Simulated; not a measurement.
# Bands by layer and vacuum level of bilayer T-HfS2, part 2 of 4

How far below the vacuum do the levels of bilayer T-HfS2 lie, and where along the normal do they sit? Spin–orbit coupling is left out of the bands unless a step names it.

DFT, PBEsol, plane-wave PAW, default files, scalar-relativistic.

So far, gap on the k-mesh (eV): step 2 (relaxing the atoms) 1.20.

### 3. Layer-resolved bands, DOS and potential (continued)

A(k,E), total over k along the path and E. Zero: valence-band maximum.

Ten even steps from '_' (0.04 eV⁻¹) to '@' (6.32 eV⁻¹), each cell a mean:
```
______..::--========--..__..::====--::______________________
____....::::::..______________________....::::::::....______
++++==----::----::..____________..--==**####******####**++++
======--::......::----......::--==++==::..__________..::--==
======++++++++==--::::--====--====..__________________..--==
........::--==++**######**####==::..______________..----....
____________________..::--::..::::------::::....::--..______
______________________________________....::----..__________
______________________......________________________________
____________..::::--++%%@@@@**--::::..______________________
______..::------==****::..::++****++==----::::::::..________
::::====::..::==--==::::::::::==::::--++++++++++++==----::::
@@%%++====++==--==..__________..--::....::--------++++**%%@@
--==++**##**++==--::::::::::::::--**********######%%%%++==--
..::====----==++++++**########**==================----==--..
%%##======++**++==--::::..::::--==++++----::::::::----==**%%
++++++++++--::::::::..........::::::----::..________..::==++
____..____________....::::::....________::----::::----::..__
____________________________________________..::::..________
____________________________________________________________
____________________________________________________________
____________________________________________________________
```
Columns: k along the path (Å⁻¹) from 0 to 2.72; rows upwards: E (eV) from -7.10 to 5.19.

A(k,E), top over k along the path and E. Zero: valence-band maximum.

Ten even steps from '0' (0.01 eV⁻¹) to '9' (2.09 eV⁻¹), each cell a mean:
```
001134444431113444210000000000
001223210000000011111233321100
665543343100000013579998999876
555421112331112346531100011345
445556553233433442000000000244
111123457898888521000000013311
000000000112332234433211231000
000000000000000000012233200000
000000000001110000000000000000
000000122247875322100000000000
000123324552125554433222110000
123321233422222322345555543321
985445433100000132112233355689
345665443222222236655677778543
124434455677777644554444332421
864445655432222345532222223468
444443222211111222232100001244
000000000111111100002322233200
000000000000000000000012110000
000000000000000000000000000000
000000000000000000000000000000
000000000000000000000000000000
```
Columns: k along the path (Å⁻¹) from 0 to 2.72; rows upwards: E (eV) from -7.10 to 5.19.

A(k,E), middle over k along the path and E. Zero: valence-band maximum.

Values in eV⁻¹, 12 rows by 16 columns, each cell a mean:
```
0.08 0.15 0.38 0.52 0.48 0.38 0.15 0.25 0.46 0.36 0.15 0.12 0.12 0.11 0.10 0.08
0.62 0.43 0.28 0.35 0.48 0.30 0.12 0.18 0.46 0.64 0.60 0.41 0.31 0.37 0.51 0.63
0.42 0.60 0.77 0.79 0.77 0.80 0.77 0.81 0.60 0.26 0.08 0.05 0.04 0.07 0.33 0.41
0.05 0.07 0.10 0.16 0.22 0.44 0.63 0.54 0.45 0.49 0.49 0.46 0.44 0.50 0.22 0.06
0.04 0.04 0.05 0.08 0.13 0.20 0.42 0.28 0.17 0.12 0.12 0.17 0.19 0.09 0.04 0.04
0.09 0.13 0.47 0.71 0.97 1.58 1.59 1.67 1.32 1.02 0.65 0.47 0.41 0.24 0.12 0.09
1.32 1.13 0.88 0.90 1.02 0.55 0.37 0.41 0.77 0.62 0.91 1.08 1.08 1.21 1.17 1.32
0.75 1.23 1.36 1.16 0.91 0.85 0.96 0.91 0.84 1.22 1.20 1.33 1.47 1.42 1.34 0.75
1.69 1.14 1.17 1.16 0.79 0.54 0.39 0.45 0.66 0.93 0.92 0.63 0.57 0.65 0.88 1.64
0.43 0.61 0.33 0.19 0.30 0.36 0.35 0.36 0.34 0.27 0.46 0.68 0.62 0.67 0.73 0.48
0.05 0.05 0.04 0.03 0.03 0.03 0.04 0.03 0.03 0.03 0.04 0.08 0.15 0.11 0.06 0.05
0.02 0.02 0.02 0.02 0.01 0.01 0.01 0.01 0.01 0.01 0.02 0.02 0.02 0.02 0.02 0.02
```
Columns: k along the path (Å⁻¹) from 0 to 2.72; rows upwards: E (eV) from -7.10 to 5.19.

Peaks of A(k,E) at the labelled points: for each region the eleven nearest the zero at most, each over 6 % of that point's highest, and the highest may be left out; weight and spread sum the levels within three half widths or 0.3 eV, so near peaks share levels. Peaks of the spectral function, the first 40 of 63 rows:

```csv
point,weight on,E (eV),A (1/eV),weight near the peak,rms spread of levels (eV)
K,total,-3.7,8.111,6,0.175
K,total,-1.98,7.691,6,0.162
K,total,-1.72,7.097,6,0.162
K,total,2.64,3.62,2,0.076
K,total,3.52,6.045,4,0.102
K,total,3.66,6.023,4,0.102
K,top,-3.7,2.123,1.795,0.18
K,top,-3.5,2.357,1.549,0.12
K,top,-1.98,2.559,1.892,0.158
K,top,-1.74,2.182,1.892,0.158
K,top,2.66,1.438,0.794,0.076
K,top,3.52,2.417,1.601,0.102
K,top,3.66,2.409,1.601,0.102
K,middle,-3.72,3.896,2.406,0.146
K,middle,-1.98,2.571,2.212,0.167
K,middle,-1.72,2.744,2.212,0.167
K,middle,2.62,0.744,0.409,0.076
K,middle,3.52,1.208,0.796,0.102
Γ,total,-4.54,2.284,1,0
Γ,total,-3.78,2.417,1,0
Γ,total,-2.78,8.496,4,0.018
Γ,total,-1.32,2.404,1,0
Γ,total,-0.08,8.778,5,0.076
Γ,total,1.96,8.552,4,0.02
Γ,total,2.82,4.058,2,0.054
Γ,top,-4.54,0.718,0.311,0
Γ,top,-3.78,0.923,0.389,0
Γ,top,-2.78,2.914,1.372,0.018
Γ,top,-1.32,0.8,0.335,0
Γ,top,-0.08,2.448,1.396,0.077
Γ,top,1.96,3.398,1.599,0.02
Γ,top,2.82,1.271,0.615,0.054
Γ,middle,-4.54,0.846,0.378,0
Γ,middle,-3.78,0.571,0.222,0
Γ,middle,-2.78,2.663,1.254,0.018
Γ,middle,-1.32,0.803,0.328,0
Γ,middle,-0.08,3.878,2.205,0.075
Γ,middle,1.96,1.747,0.799,0.02
Γ,middle,2.84,1.512,0.769,0.054
M,total,-4.9,3.987,2,0.044
```

The DOS has structure finer than the step of the table below, so its rows give means over 1 eV, whole bins alone (the curve runs from -14.8 to 4.97 eV). Peaks (eV: height): total -11.8: 102; Hf 4f -11.8: 97.6; S 3p -3.5: 5.50, -2.5: 7.58, -2.1: 6.54, -1.2: 5.17; S 3s -11.9: 5.66, -11.2: 7.74; Hf 5d -11.3: 1.18, -2.5: 3.45, 2.2: 3.67, 4.0: 8.67.

* holds the states left over by the projection beside any projected weight of its own. DOS against E, zero at the valence-band maximum; means over each step; values in states/eV/cell:

```csv
E (eV),total,Hf 4f,S 3p,S 3s,Hf 5d,Hf 6s,Hf 6p*
-14,0,0,0,0,0,0,0
-13,0.657,0.0146,0.0128,0.407,0.00530,0.214,0.00268
-12,30.7,26.7,0.0805,3.05,0.502,0.334,0.0327
-11,4.60,1.22,0.0324,2.87,0.384,0.0517,0.0394
-10,0,0,0,0,0,0,0
-9,0,0,0,0,0,0,0
-8,0,0,0,0,0,0,0
-7,0,0,0,0,0,0,0
-6,0,0,0,0,0,0,0
-5,0.896,2.6e-4,0.540,0.0195,0.210,0.116,0.00961
-4,4.35,0.00229,2.93,0.169,0.889,0.298,0.0613
-3,6.22,0.00277,4.27,0.105,1.64,0.104,0.106
-2,6.45,0.00508,4.78,0.170,1.32,0.0493,0.120
-1,5.04,0.00883,4.43,0.0653,0.424,0.0183,0.0968
0,1.04,0.00236,0.976,0.00616,0.0436,0.00103,0.0141
1,0.603,0,0.124,0.0154,0.417,0.0217,0.0242
2,3.45,9.0e-4,0.616,0.0402,2.58,0.0664,0.144
3,3.02,0.00120,0.690,0.0125,2.15,0.0268,0.137
4,4.93,8.8e-4,0.595,0.0157,3.97,0.198,0.148
```

This run's widths, added to any smearing of the DOS itself: Gaussian 0.2 eV, Lorentzian 0.1 eV plus 0.05 an eV of depth. The intensity by binding energy, zero at the valence-band maximum; values in % of the maximum within 13 eV:

```csv
binding energy (eV),21.2 eV,40.8 eV,1253.6 eV,1486.7 eV,9251.7 eV
-1,0.916,0.851,0.106,0.108,0.201
0,10.4,6.61,0.321,0.332,0.774
1,45.5,32.5,1.10,1.17,3.99
2,66.0,58.8,1.61,1.80,8.57
3,60.6,57.2,1.48,1.67,8.32
4,37.3,34.4,1.11,1.24,6.63
5,9.57,9.41,0.524,0.559,2.13
6,1.37,1.79,0.449,0.455,0.710
7,0.639,1.37,0.626,0.630,0.816
8,0.383,1.62,0.985,0.989,1.21
9,0.258,2.66,1.81,1.82,2.20
10,0.187,6.54,4.40,4.42,5.55
11,-,41.6,22.2,22.4,32.9
12,-,84.1,83.3,83.3,84.8
13,-,12.9,9.58,9.62,12.7
14,-,3.60,2.88,2.89,3.44
```

Maxima picked by a test of local sharpness, so broad peaks and shoulders can be missing; peaks within 0.45 eV of a curve's cut are left out. Valence peaks, by row:

```csv
photon energy (eV),binding energy (eV),height (% of the maximum within 13 eV),main shell,its share (%)
21.2,3.453,59.9,S 3p,52.55
21.2,2.503,100,Hf 5d,55.21
21.2,1.353,52.46,S 3p,72.48
40.8,11.75,100,Hf 4f,56.91
40.8,3.453,54.97,Hf 5d,67.31
40.8,2.503,96.23,Hf 5d,75.06
40.8,1.453,39.5,Hf 5d,48.86
1254,11.8,100,Hf 4f,97.99
1487,11.8,100,Hf 4f,97.6
9252,11.8,100,Hf 4f,76.54
9252,3.553,8.951,Hf 5d,58.36
9252,2.503,13.43,Hf 5d,77.42
```

From the valence-band maximum. The planar mean, electrostatic potential by z:

```csv
z (Å),"planar mean, electrostatic potential (eV)"
0.0,6.37
0.5,6.37
1.0,6.37
1.5,6.37
2.0,6.37
2.5,6.37
3.0,6.37
3.5,6.37
4.0,6.37
4.5,6.37
5.0,6.36
5.5,6.34
6.0,6.21
6.5,5.57
7.0,2.36
7.5,-3.64
8.0,-5.78
8.5,-6.69
9.0,-9.49
9.5,-8.77
10.0,-6.21
10.5,-5.29
11.0,-2.02
11.5,4.03
12.0,5.35
12.5,3.27
13.0,-2.97
13.5,-5.57
14.0,-6.40
14.5,-9.22
15.0,-9.19
15.5,-6.38
16.0,-5.56
16.5,-2.91
17.0,3.31
17.5,5.77
18.0,6.25
18.5,6.34
19.0,6.36
19.5,6.37
20.0,6.37
20.5,6.37
21.0,6.37
21.5,6.37
22.0,6.37
22.5,6.37
23.0,6.37
23.5,6.37
```

Shapes are the site's partial DOS without matrix elements, which overweights lines from ligand s bands. Intensity against emission energy less the core level's binding energy, zero at the valence-band maximum; read off at these points; values in % of the unpolarised maximum:

```csv
emission energy less the core level's binding energy (eV),S K-beta,"S K-beta, E along x","S K-beta, E along y","S K-beta, E along z","S L2,3",Hf L-beta5
-14.50,0.397,0.377,0.377,0.436,2.69,14.2
-14.00,0.470,0.434,0.434,0.540,4.23,16.5
-13.50,0.595,0.525,0.525,0.736,7.89,19.2
-13.00,0.833,0.688,0.688,1.12,18.7,22.1
-12.50,1.20,0.968,0.968,1.67,41.7,24.8
-12.00,1.56,1.30,1.30,2.07,78.4,27.0
-11.50,1.57,1.36,1.36,2.00,98.2,28.3
-11.00,1.29,1.14,1.14,1.59,65.7,28.5
-10.50,1.05,0.985,0.985,1.18,19.4,27.9
-10.00,1.01,0.990,0.990,1.05,8.10,27.0
-9.50,1.08,1.08,1.08,1.07,4.49,26.4
-9.00,1.22,1.24,1.24,1.17,2.88,26.4
-8.50,1.42,1.46,1.46,1.34,2.01,27.2
-8.00,1.71,1.77,1.77,1.59,1.49,29.0
-7.50,2.11,2.20,2.20,1.94,1.16,31.8
-7.00,2.72,2.85,2.85,2.45,0.936,35.8
-6.50,3.68,3.89,3.89,3.26,0.785,41.2
-6.00,5.39,5.77,5.77,4.63,0.692,48.2
-5.50,9.11,9.95,9.95,7.42,0.679,56.8
-5.00,18.9,21.1,21.1,14.5,1.06,66.6
-4.50,36.4,39.2,39.2,30.8,2.79,77.1
-4.00,54.6,56.3,56.3,51.3,4.37,87.0
-3.50,73.2,77.6,77.6,64.2,5.82,94.9
-3.00,81.9,90.7,90.7,64.2,3.21,99.4
-2.50,98.4,103,103,88.5,3.94,99.3
-2.33,99.9,100,100,99.0,4.92,98.2
-2.13,96.9,93.2,93.2,104,5.91,96.2
-2.00,93.4,89.0,89.0,102,5.80,94.6
-1.50,88.6,87.8,87.8,90.1,3.47,86.1
-1.00,82.3,76.5,76.5,93.8,2.16,75.5
-0.50,58.5,48.9,48.9,77.8,1.04,64.4
0.00,29.7,23.2,23.2,42.6,0.364,53.9
0.50,11.7,9.87,9.87,15.5,0.188,44.8
1.00,6.31,5.62,5.62,7.68,0.158,37.2
```

Sums over each group's atoms; left-over states aren't shared out by site. Site centres, by row:

```csv
group,element,shell,occupied states,centre of occupied part (eV),centre up to the window's top (eV)
layer 1,S,3s,1.716,-10.97,-10.69
layer 1,S,3p,4.511,-2.322,-1.729
layer 2,Hf,6s,0.5938,-8.044,-5.63
layer 2,Hf,5d,2.706,-4.227,0.451
layer 2,Hf,4f,14,-11.79,-11.78
layer 3,S,3s,1.718,-10.99,-10.73
layer 3,S,3p,4.515,-2.421,-1.848
other layers,S,3s,3.434,-10.98,-10.71
other layers,S,3p,9.025,-2.372,-1.788
other layers,Hf,6s,0.5938,-8.044,-5.63
other layers,Hf,5d,2.706,-4.227,0.451
other layers,Hf,4f,14,-11.79,-11.78
```

The spectra weight each projected shell by its atomic cross section (Dirac–Hartree–Slater) and angular factor, for unpolarised light with the analyser at 90° from the beam. Broadening, on top of any smearing of the DOS itself: a Gaussian of 0.2 eV and a Lorentzian of 0.1 eV plus 0.05 times the binding energy (full widths), Fermi edge at 300 K. Each atom is damped by exp[−depth/(λ cos θ)], θ = 60° from the normal, λ from the universal curve. Curves are cut 10 eV under the photon energy, above any shell that the free atom's threshold puts out of reach, or at the lower edge of the window: 10.3 eV at 21.2 eV, 14.9 eV at 40.8 eV, 14.9 eV at 1253.6 eV, 14.9 eV at 1486.7 eV and 14.9 eV at 9251.7 eV. A star in tables and legends marks shells that hold the states left over by the projection (0.5 % of the filled ones), a stand-in for orbitals that the files don't project on. Dipole terms alone, which is rough above 3 keV; no background, satellites or final-state effects.

How the area divides among the shells (%):

```csv
shell,21.2 eV,40.8 eV,1253.6 eV,1486.7 eV,9251.7 eV
S 3s,0.0,16.4,3.1,3.6,26.5
S 3p,56.6,19.1,2.1,2.1,2.5
Hf 6s,0.0,0.1,0.1,0.1,3.4
Hf 5d,43.1,45.1,2.1,2.6,13.7
Hf 4f,0.0,19.1,92.6,91.6,53.6
```

Regions along c: top from 14.0 to 20.2 Å, middle from 9.9 to 14.0 Å.

States with weight above 0.08 nearest the zero at K of the zone, within the window kept, -5.0 to 5.3 eV (levels that the program groups as degenerate share a row):

```csv
E (eV),"weight, total","weight, top","weight, middle"
-3.71,2.00,0.36,1.28
-3.48,2.00,0.87,0.25
-2.03,1.00,0.31,0.39
-1.99,2.00,0.71,0.57
-1.73,2.00,0.62,0.75
-1.61,1.00,0.25,0.50
2.56,1.00,0.39,0.21
2.71,1.00,0.40,0.20
3.49,2.00,0.80,0.40
3.69,2.00,0.80,0.40
```

States with weight above 0.08 nearest the zero at Γ of the zone, within the window kept, -5.0 to 5.3 eV (levels that the program groups as degenerate share a row):

```csv
E (eV),"weight, total","weight, top","weight, middle"
-2.80,2.00,0.68,0.65
-2.77,2.00,0.70,0.61
-1.32,1.00,0.34,0.33
-0.20,1.00,0.31,0.39
-0.11,2.00,0.55,0.91
0.00,2.00,0.54,0.91
1.94,2.00,0.80,0.40
1.97,2.00,0.80,0.39
2.77,1.00,0.33,0.35
2.87,1.00,0.29,0.42
```

States with weight above 0.08 nearest the zero at M of the zone, within the window kept, -5.0 to 5.3 eV (levels that the program groups as degenerate share a row):

```csv
E (eV),"weight, total","weight, top","weight, middle"
-2.59,1.00,0.27,0.46
-2.45,1.00,0.32,0.35
-2.36,1.00,0.41,0.17
-2.25,1.00,0.20,0.60
-1.61,1.00,0.36,0.27
-1.25,1.00,0.31,0.37
-1.04,1.00,0.28,0.45
-0.92,1.00,0.30,0.40
1.21,1.00,0.36,0.27
1.25,1.00,0.31,0.38
```

The largest force component on a free atom is 0.076 eV/Å. The relaxation held a dispersion term that this run leaves out, so the two needn't agree; the term doesn't enter the levels.

Cost of the run (SCF, states at listed k-points and DOS, PBEsol, HfS2, 6 atoms, k-mesh 12×12×1, cutoff 420 eV): 8.6 s of wall time on 4 threads of Arm Neoverse V2, shared host.

(Continued in part 3 of 4.)

[Logs are printed without paths, hosts, clocks, repeated set-up lines and the standing remarks that a program may print on its own settings, such as how far it seeks lower states.]

[Hosts, paths, dates, database ids (printed as entryN), source tags and the programs' standing remarks are cut or masked in the printed files.]

[Maps of the electrostatic potential energy from the program leave out the sawtooth potential of an applied field or a dipole correction, so their vacuum need not be flat; work functions include it.]
